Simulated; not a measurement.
# ZnO (P6_3mc): F_O, q = +1, part 2 of 2

One charge state (+1) of a substitutional impurity in ZnO (P6_3mc), run in a cell of 72 host atoms with 1 O taken out and 1 F put in.

Plane-wave PAW DFT, r2SCAN; relaxation and single points of a defect supercell at fixed charge in a uniform background.

So far: The starting structure; Relaxing the atoms, r2SCAN.

## 3. Levels and charges at this geometry

Level of this step: plane-wave PAW DFT, r2SCAN; single point of a charged defect supercell on the structure relaxed with r2SCAN; PAW set soft_1.

The relaxed structure is kept and the sampling changed to a 2×2×2 shifted mesh. This run also reports how far each state near the gap is spread.

The sampling is now a 2×2×2 shifted mesh.

The input, qp1.point/input.yaml:

```yaml
crystal:
  checkpoint: "../qp1.relax.run"
  host: checkpoint
total_charge: 1
basis:
  ecutwfc: 500
  xc_grid: 2
hamiltonian:
  xc: r2scan
  pseudopotentials: { kind: paw, paw: { folder: soft_1 } }
kpoints:
  mp_grid: { grid: [2, 2, 2], shift: [0.5, 0.5, 0.5] }
scf:
  occupations: { method: fermi_dirac, width: 0.01 }
  max_iter: 60
output:
  forces: true
  eigenvalues: true
  charged_corrections:
    epsilon: [5.3, 5.3, 5.34]
    static_epsilon: [10.07, 10.07, 10.93]
    defect_position: [0.555556, 0.444444, 0.439946]
  eigenstates: { localisation: true }
  populations: true
  band_densities: [{ bands: [v1, v1] }, { bands: [c1, c1] }]
  write_density: true
  write_potential: true
  volumetric_format: npy
  elf: true
checkpoint:
  read: "../qp1.relax.run"
  write: "../qp1.point.run"
  compress: false
  write_wavefunctions: false
  write_every: 100000
```

On the command line:

```bash
> dft run input.yaml --threads 4 --pin off --max-ram 15073MiB --backend cpu --events-out ev --progress --plain --runs-dir out
```

Numbers of over 12 decimals in the logs are rounded to 6 here.

The log of the run:

```text
[...]
crystal.checkpoint: the structure is that of <dir>, a `relax` run, at its step 5: its result, under r2scan at a charge of 1 e; 72 atoms read, 0 with a starting moment; crystal.structure_sha256 for this input is
[...]
Crystal: 72 atoms, lattice volume = 850.248 Å³
Basis set: ecut = 500 eV, 21561 PW (Γ), exchange–correlation on 144×144×160 points (8 copies of the dense FFT grid, shifted against one another)
Bands: 396, of which v1, the nominal top of the filled ones, is band 324 counted from 1 (323 counted from 0)
Symmetry: 1 space group operations
[...]
k-points: 4 of 8 (time reversal used)
[...]
Stability of the state it starts from, as read at its close in the unpolarized treatment: not read negative (Ritz values of 1 − χ₀K, real part plus size of imaginary part, from 1.0 to 1.1, by its mixing steps under no symmetry)
[...]
SCF iter   7: F=-140467.341166 eV  HF=-140467.341166 eV  |F-HF|=6.42e-8  |Δ(HF+E_count)|=   9.34e-9  Δρ=3.65e-6  dr2=9.00e-8  dr2_τ=6.83e-9  ethr=1.54e-11  ⟨swp⟩=6.5  Hψ=10264  notcnv=0
SCF 1 converged in 7 iterations: F = -140467.341166 eV  dr2 = 9.00e-8
[...]
SCF converged after 7 iterations
Free energy (F): -140467.341166 eV
[...]
Internal energy: -140467.341166 eV  (E = F + TS)
E sigma→0 (E₀):  -140467.341166 eV
Fermi energy:    7.867696 eV
[...]
--- Forces (eV/Å), atoms counted from 1 ---
  atom   1  Zn    -0.01438903     0.00317322     0.00878784
  atom   2  Zn     0.01272401    -0.00596268     0.00445244
  [... 25 atoms left out ...]
  atom  28  O      0.00454071     0.01090220    -0.00655064
  [... 1 atom left out ...]
  atom  30  Zn     0.01177614    -0.00943047     0.01322440
  [... 2 atoms left out ...]
  atom  33  Zn    -0.00636027     0.00182150     0.00694610
  [... 1 atom left out ...]
  atom  35  F     -0.00494090     0.00358645    -0.02127553
  atom  36  O      0.00381909    -0.00330557    -0.00491354
  [... 1 atom left out ...]
  atom  38  Zn     0.00878552    -0.00412271     0.00542951
  [... 1 atom left out ...]
  atom  40  O      0.00280738    -0.00162507    -0.00291610
  [... 19 atoms left out ...]
  atom  60  O     -0.00767241    -0.00863998    -0.00720863
  [... 1 atom left out ...]
  atom  62  Zn     0.01840013    -0.00238126     0.01178181
  [... 1 atom left out ...]
  atom  64  O      0.00229631    -0.00361617    -0.00852220
  [... 8 atoms left out ...]
  max |Σ_I F_I| component: 2.31e-2 eV/Å
[...]
F Makov-Payne    = n/a  (the rows are of the electrons' constant alone; dft place-levels tells what screens the charge)
[...]
--- Band table (eV) ---
[...]
[... further k-points left out ...]
--- Löwdin populations: 72 sites ---
  site symbol       q [e]
     0     Zn     10.5112
     1     Zn     10.5138
  [... 25 atoms left out ...]
    27      O      7.3101
  [... 1 atom left out ...]
    29     Zn     10.5174
  [... 2 atoms left out ...]
    32     Zn     10.5198
  [... 1 atom left out ...]
    34      F      7.7494
    35      O      7.3102
  [... 1 atom left out ...]
    37     Zn     10.5180
  [... 1 atom left out ...]
    39      O      7.3091
  [... 19 atoms left out ...]
    59      O      7.3101
  [... 1 atom left out ...]
    61     Zn     10.5173
  [... 1 atom left out ...]
    63      O      7.3091
  [... 8 atoms left out ...]
  spilling = 0.009010 (of n_electrons = 648.000000)
--- Band densities, each state counted as filled ---
  window                                       electrons  max residual (eV)  cut levels
  bands: [v1, v1]                               2.000000             3.4e-9           0
  bands: [c1, c1]                               2.000000             2.9e-5           0
```

It took 3.5 min on 4 threads of Arm Neoverse V2, shared host; peak memory 7.4 GiB.

Under r2SCAN at a 2×2×2 shifted mesh the largest force component on this structure is 0.02 eV/Å.

From eigenstates.tsv, first k-point; energies on the run's zero. The participation number counts the atoms that a state is spread over, of 72; bands count from 0.

| spin | band | energy (eV) | occupation | participation | largest share on | share |
| --- | --- | --- | --- | --- | --- | --- |
| both | 318 | 6.441 | 2.00 | 49.7 | O72 | 0.04 |
| both | 319 | 6.496 | 2.00 | 55.0 | O44 | 0.03 |
| both | 320 | 6.505 | 2.00 | 54.3 | O15 | 0.04 |
| both | 321 | 6.517 | 2.00 | 53.4 | O31 | 0.04 |
| both | 322 | 6.647 | 2.00 | 56.5 | O55 | 0.03 |
| both | 323 | 6.726 | 2.00 | 54.1 | O23 | 0.04 |
| both | 324 | 9.477 | 0.00 | 70.5 | F35 | 0.02 |
| both | 325 | 10.315 | 0.00 | 56.1 | Zn30 | 0.03 |
| both | 326 | 10.390 | 0.00 | 58.7 | Zn38 | 0.03 |
| both | 327 | 10.633 | 0.00 | 68.7 | F35 | 0.02 |
| both | 328 | 11.233 | 0.00 | 55.5 | O7 | 0.03 |

Under r2SCAN at the first k-point of a 2×2×2 shifted mesh, the highest filled state is spread over 54 of 72 atoms, and the lowest empty one, 2.75 eV above it, is spread over 70 of 72 atoms.

Valence electrons by atom (Löwdin), nearest atoms first, with the excess over far atoms of the same element, which can also hold differences between inequivalent host sites (the log counts sites from 0):

| atom | distance from the centre (Å) | electrons | excess |
| --- | --- | --- | --- |
| F35 | 0.02 | 7.749 | - |
| Zn62 | 2.15 | 10.517 | 0.001 |
| Zn38 | 2.16 | 10.518 | 0.002 |
| Zn30 | 2.16 | 10.517 | 0.001 |
| Zn33 | 2.19 | 10.520 | 0.004 |
| O36 | 3.19 | 7.310 | -0.001 |
| O60 | 3.20 | 7.310 | -0.001 |
| O28 | 3.20 | 7.310 | -0.001 |

Smooth density of the highest filled band in the ac plane at fractional y = 0.444, through the centre, with atoms of Zn and O and F within 0.45 Å of it.

Ten steps, logarithmic in the rise over the least value, from '0' (0.000 Å⁻³) to '9' (0.057 Å⁻³), each cell a mean:
```
211368875211368875211368875
211479985311379985211479985
211245454211244343211245453
111111111111111111111111111
111123431111123321111123431
122148972121137962111148972
233237852233125741233236852
344211111333211111233211111
232211111222111111222111111
111111111111111111111111111
111111111111111111111111111
111111111111111111111111111
111135542111112221111235542
111246753111113321111246753
111122222111111111111122221
111111011111111111111111011
111123321111110011111123331
122248973121136752122148973
343237852333247962233237862
344311012343212211344211011
232211111222111011222211111
111111111111111111111111111
122111111121111111121111111
232233132222233132222233232
```
Columns run along a (9.7 Å), rows up along c (10.4 Å). Atoms in or near the plane, at fractional coordinates: Zn at (0.22, 0.25), O at (0.22, 0.44), Zn at (0.22, 0.75), O at (0.22, 0.94), Zn at (0.56, 0.23), F at (0.56, 0.44), Zn at (0.56, 0.75), O at (0.56, 0.94), Zn at (0.89, 0.25), O at (0.89, 0.44), Zn at (0.89, 0.75), O at (0.89, 0.94).

Smooth density of the lowest empty band in the ac plane at fractional y = 0.444, through the centre, with atoms of Zn and O and F within 0.45 Å of it.

Ten steps, logarithmic in the rise over the least value, from '_' (0.03 × 1e-2 Å⁻³) to '@' (3.37 × 1e-2 Å⁻³), each cell a mean:
```
::==--::==%%@@##--::==--..++%%@@##::::==--..==%%%%##::
::----..++%%@@%%--::----..++%%@@##--::----..++@@@@##--
::----::::++**==..::----::::++**==..::----::::****==..
----------::..::----====----::::::----====--::::..::--
==--======------============------============------==
--::------++**----------==--++**--==------==--++**----
......::--====----::....::----==----......::--====--::
......::--======--....__::--======::......::--======::
::....::--======--::....::========--::....::--======--
------------====================================------
==++++==--::::::==++++++++==------==++++++==--::::::--
==++++--::--==--::++++++==::::--..--++++++==::====::::
--====::==%%@@##----++++----##%%++::==++==::++%%@@##::
--====::++%%@@%%--::====::--%%@@**..--====..**@@@@##--
--====::::++**==..--====--..--==::::======::::++**==::
========--::..::----========------========--::::..::--
==--======------========++++==--==++==========--::--==
--::::----++**------::--====++**====--::::----++**----
......::----==--::......--==**##==--::....::::--==--::
........--------::....__::--..__::::..__....--------::
::....::--======--::....::----------::....::--====----
------------------------------------------------------
========--::::::--==++====--::::::--========--::::::--
======--..--==::::==++==--::--==::::==++==--..--==::::
```
Columns run along a (9.7 Å), rows up along c (10.4 Å). Atoms in or near the plane, at fractional coordinates: Zn at (0.22, 0.25), O at (0.22, 0.44), Zn at (0.22, 0.75), O at (0.22, 0.94), Zn at (0.56, 0.23), F at (0.56, 0.44), Zn at (0.56, 0.75), O at (0.56, 0.94), Zn at (0.89, 0.25), O at (0.89, 0.44), Zn at (0.89, 0.75), O at (0.89, 0.94).

Valence density in the ac plane at fractional y = 0.444, through the centre, with atoms of Zn and O and F within 0.45 Å of it. It is the smooth field of the valence electrons, not physical close to the nuclei.

Ten steps, logarithmic in the rise over the least value, from '0' (0 e/Å³) to '9' (30 e/Å³), each cell a mean:
```
111135642111135642111135642
100136652100136652100136652
000024431000024431000024431
000012210000012210000012210
000024531000024531000024531
100148962100148962100138972
111137852111136852111137852
111112321111112221111112321
010000000010000000010000000
000000000000000000000000000
000000000000000000000000000
111112321110012321001112321
111135642100136752001135642
100136652100146752000146652
000024431000024431000024431
000012210000001110000012210
000024531000012320000024531
100148962100137852100138972
111137852111148962111137862
111112321111124531111112321
010000000000001110000000000
000000000000000000000000000
000000000000000000000000000
111112321111112321111112321
```
Columns run along a (9.7 Å), rows up along c (10.4 Å). Atoms in or near the plane, at fractional coordinates: Zn at (0.22, 0.25), O at (0.22, 0.44), Zn at (0.22, 0.75), O at (0.22, 0.94), Zn at (0.56, 0.23), F at (0.56, 0.44), Zn at (0.56, 0.75), O at (0.56, 0.94), Zn at (0.89, 0.25), O at (0.89, 0.44), Zn at (0.89, 0.75), O at (0.89, 0.94).

From the caveats of place-levels on the r2SCAN run of this state at a 2×2×2 shifted mesh, each cut to its opening words:

- charge +1: it parts from the run at its places by a charge that spreads by about 3.5 Å along one vector (1.5 Å or more is wide), by its potential at epsilon [5.3, 5.3, [...]

## 4. Results

| Property | Result |
| --- | --- |
| charge | +1 |
| total moment | none, the run has no spin polarisation |
| energy gained in the first finished relaxation of this state as set up | 1.57 eV, from the randomly displaced start |
| largest displacement from the ideal sites | 0.21 Å |
| neighbours of F35 | Zn 2.15, Zn 2.15, Zn 2.16, Zn 2.20, O 3.19, O 3.20, O 3.20, O 3.21, O 3.21, O 3.21, O 3.23, O 3.23, O 3.23, O 3.23 Å |
| move of F35 off its site | 0.02 Å |
| highest filled state at the first k-point | spread over 54 of 72 atoms |
| lowest empty state at the first k-point | 2.75 eV above it, spread over 70 of 72 atoms |

In words: At charge +1 the cell relaxes by 1.57 eV from its start (a figure that depends in part on that start) in its first finished relaxation; after the last one (r2SCAN) atoms stand up to 0.21 Å from the ideal sites; at the first k-point the highest filled state is spread over 54 of 72 atoms and the lowest empty one lies 2.75 eV above it. place-levels (r2SCAN) holds charge +1 at 0 μB, and puts (+1/0) at 1.26 eV (with band filling) above the valence top, with a gap of 1.23 eV. The energy fell by 1.573 eV from the randomly displaced start; against the sites as typed, Zn33 ends farthest off, by 0.21 Å, once the mean shift is taken out. Against a neutral run at the same places, place-levels reads the difference in charge as wide (3.45 Å where it is widest against the cell, wide from 1.46 Å); the carrier so read can be that of either run. Keep in mind: r2SCAN makes the gap too small and tends to spread out bound carriers.

[Logs are printed without paths, hosts, clocks, repeated set-up lines and the standing remarks that a program may print on its own settings, such as how far it seeks lower states.]

[Hosts, paths, dates, database ids (printed as entryN), source tags and the programs' standing remarks are cut or masked in the printed files.]

[A defect's name tells the site on which it was built; relaxed atoms can leave that site.]

[For some hosts the program warned that the k-mesh of the response run may be too coarse for force constants and the static dielectric constant; such warnings are not shown here.]
